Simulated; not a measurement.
# MgSc2S4 (Fd-3m): Sc_i (6-fold void), q = +3, part 2 of 2

Wanted: the geometry of Sc_i (6-fold void) at charge +3 in MgSc2S4 (Fd-3m), and the states that it brings. We take a cell of 56 host atoms with 1 Sc put in.

Plane-wave PAW DFT, PBEsol; relaxation and single points of a defect supercell at fixed charge in a uniform background.

So far: Set-up; Relaxation, PBEsol.

### Step 3. Single point on the relaxed structure

Level of this step: plane-wave PAW DFT, PBEsol; single point of a charged defect supercell on the structure relaxed with PBEsol.

The relaxed structure is kept and the sampling changed to a 2×2×2 shifted mesh. This run also reports how far each state near the gap is spread.

The sampling is now a 2×2×2 shifted mesh.

Input file qp3.point/input.yaml:

```yaml
crystal:
  checkpoint: "../qp3.relax.run"
  host: checkpoint
total_charge: 3
basis:
  ecutwfc: 420
  xc_grid: 2
hamiltonian:
  xc: pbesol
kpoints:
  mp_grid: { grid: [2, 2, 2], shift: [0.5, 0.5, 0.5] }
scf:
  occupations: { method: fermi_dirac, width: 0.01 }
  max_iter: 80
output:
  forces: true
  eigenvalues: true
  charged_corrections:
    epsilon: 6.61
    static_epsilon: 15.67
    defect_position: [0.25, 0.25, 0.007651]
  eigenstates: { localisation: true }
  populations: true
checkpoint:
  read: "../qp3.relax.run"
  write: "../qp3.point.run"
  compress: false
  write_wavefunctions: false
  write_every: 100000
```

Command:

```sh
dft run input.yaml --threads 4 --pin off --max-ram 14131MiB --backend cpu --events-out ev --progress --plain --runs-dir out
```

Numbers of over 12 decimals in the logs are rounded to 6 here.

What it wrote:

```text
[...]
crystal.checkpoint: the structure is that of <dir>, a `relax` run, at its step 24: its result, under pbesol at a charge of 3 e; 57 atoms read, 0 with a starting moment; crystal.structure_sha256 for this input is
[...]
Crystal: 57 atoms, lattice volume = 1184.527 Å³
Basis set: ecut = 420 eV, 23031 PW (Γ), exchange–correlation on 144×144×144 points (8 copies of the dense FFT grid, shifted against one another)
Bands: 285, of which v1, the nominal top of the filled ones, is band 228 counted from 1 (227 counted from 0)
Symmetry: 1 space group operations
[...]
k-points: 4 of 8 (time reversal used)
[...]
Stability of the state it starts from, as read at its close in the unpolarized treatment: not read negative (Ritz values of 1 − χ₀K, real part plus size of imaginary part, from 1.1 to 1.6, by its mixing steps under no symmetry)
[...]
iter 1 solved again at ethr=1.07e-6 eV; its pass at ethr=3.10e-3 eV (dr2=4.87e-3 eV) is discarded
[...]
SCF iter   7: F=-79632.890804 eV  HF=-79632.890804 eV  |F-HF|=1.10e-8  |Δ(HF+E_count)|=   6.54e-8  Δρ=1.13e-6  dr2=3.16e-8  ethr=2.19e-11  ⟨swp⟩=6.5  Hψ=3797  notcnv=0
SCF 1 converged in 7 iterations: F = -79632.890804 eV  dr2 = 3.16e-8
[...]
SCF converged after 7 iterations
Free energy (F): -79632.890804 eV
[...]
Internal energy: -79632.890804 eV  (E = F + TS)
E sigma→0 (E₀):  -79632.890804 eV
Fermi energy:    6.905723 eV
[...]
--- Forces (eV/Å), atoms counted from 1 ---
  atom   1  Mg     0.00092078     0.00232325    -0.00679804
  atom   2  Mg    -0.00278376    -0.00936467    -0.00046970
  [... 1 atom left out ...]
  atom   4  Mg    -0.00388243    -0.01192401    -0.00274790
  atom   5  Mg    -0.00341169     0.00365733     0.00306291
  [... 11 atoms left out ...]
  atom  17  Sc    -0.01363664     0.01738105     0.00919303
  [... 3 atoms left out ...]
  atom  21  Sc     0.00562265    -0.00268132     0.01039124
  [... 3 atoms left out ...]
  atom  25  S     -0.00684909     0.00093148    -0.00109214
  [... 3 atoms left out ...]
  atom  29  S      0.00564785     0.00244343    -0.00237181
  [... 19 atoms left out ...]
  atom  49  S      0.01084449    -0.00441422    -0.01257205
  [... 3 atoms left out ...]
  atom  53  S      0.00981843    -0.00924254     0.00233044
  [... 3 atoms left out ...]
  atom  57  Sc    -0.00285024     0.00432261     0.00415817
  max |Σ_I F_I| component: 4.93e-5 eV/Å
--- Charged-cell corrections in eV (Makov–Payne, q = +3.000 e, ε = 6.610 of the electrons, 15.670 with the ions) ---
[...]
E_corr1          = +2.628771  (monopole, q²α_M/2εL)
  F Makov-Payne    = n/a  (the rows are of the electrons' constant alone; dft place-levels tells what screens the charge)
[...]
--- Band table (eV) ---
[...]
[... further k-points left out ...]
--- Löwdin populations: 57 sites ---
  site symbol       q [e]
     0     Mg      8.5415
     1     Mg      8.5513
  [... 1 atom left out ...]
     3     Mg      8.5318
     4     Mg      8.5306
  [... 11 atoms left out ...]
    16     Sc     10.1479
  [... 3 atoms left out ...]
    20     Sc     10.1254
  [... 3 atoms left out ...]
    24      S      6.4391
  [... 3 atoms left out ...]
    28      S      6.6435
  [... 19 atoms left out ...]
    48      S      6.6644
  [... 3 atoms left out ...]
    52      S      6.5972
  [... 3 atoms left out ...]
    56     Sc     10.1966
  spilling = 0.004875 (of n_electrons = 456.000000)
```

Wall time 100 s (4 threads of Arm Neoverse V1, shared host); peak memory 5.6 GiB.

Under PBEsol at a 2×2×2 shifted mesh the largest force component on this structure is 0.03 eV/Å.

States next to the filling edge at the first k-point, on the run's own zero (eigenstates.tsv). The participation number counts the atoms that a state is spread over, of 57; bands count from 0.

```csv
spin,band,energy (eV),occupation,participation,largest share on,share
both,222,5.519,2.00,22.9,S27,0.09
both,223,5.677,2.00,33.7,S37,0.06
both,224,5.771,2.00,29.6,S36,0.06
both,225,5.789,2.00,31.1,S30,0.07
both,226,6.020,2.00,35.5,S32,0.06
both,227,6.085,2.00,28.6,S32,0.07
both,228,7.773,0.00,14.4,Sc57,0.20
both,229,7.914,0.00,18.6,Sc57,0.15
both,230,7.986,0.00,18.1,Sc57,0.15
both,231,8.273,0.00,28.1,Sc23,0.08
both,232,8.296,0.00,23.9,Sc15,0.11
```

Under PBEsol at the first k-point of a 2×2×2 shifted mesh, the highest filled state is spread over 29 of 57 atoms, and the lowest empty one, 1.69 eV above it, is spread over 14 of 57 atoms.

Löwdin populations of the atoms near the centre, and their excess over far atoms of the same element, which can also hold differences between inequivalent host sites (the log counts sites from 0):

```csv
atom,distance from the centre (Å),electrons,excess
Sc57,2.03,10.197,0.056
S29,2.17,6.643,-0.026
S53,2.19,6.597,-0.072
S25,2.30,6.439,-0.230
S49,2.36,6.664,-0.005
Sc17,2.42,10.148,0.007
Sc21,2.42,10.125,-0.016
Mg1,3.71,8.541,-0.004
```

### Step 4. Results

| Property | Result |
| --- | --- |
| charge | +3 |
| total moment | none, the run has no spin polarisation |
| energy gained in the first finished relaxation of this state as set up | 6.94 eV, from the start as set up |
| largest displacement from the places given at the start | 2.04 Å |
| neighbours of Sc57 | S 2.45, S 2.55, S 2.56, S 2.68, S 2.69, S 2.79 Å |
| highest filled state at the first k-point | spread over 29 of 57 atoms |
| lowest empty state at the first k-point | 1.69 eV above it, spread over 14 of 57 atoms |

At charge +3 the cell relaxes by 6.94 eV from its start (a figure that depends in part on that start) in its first finished relaxation; after the last one (PBEsol) atoms stand up to 2.04 Å from the places given at the start; at the first k-point the highest filled state is spread over 29 of 57 atoms and the lowest empty one lies 1.69 eV above it. The energy fell by 6.938 eV from the randomly displaced start; against the sites as typed, Sc57 ends farthest off, by 2.04 Å, once the mean shift is taken out. Sc57 ends 2.03 Å from where it was put, so the defect's name tells the start alone. What this leaves open: PBEsol makes the gap too small and tends to spread out bound carriers.

[Logs are printed without paths, hosts, clocks, repeated set-up lines and the standing remarks that a program may print on its own settings, such as how far it seeks lower states.]

[Hosts, paths, dates, database ids (printed as entryN), source tags and the programs' standing remarks are cut or masked in the printed files.]

[A defect's name tells the site on which it was built; relaxed atoms can leave that site.]

[For some hosts the program warned that the k-mesh of the response run may be too coarse for force constants and the static dielectric constant; such warnings are not shown here.]
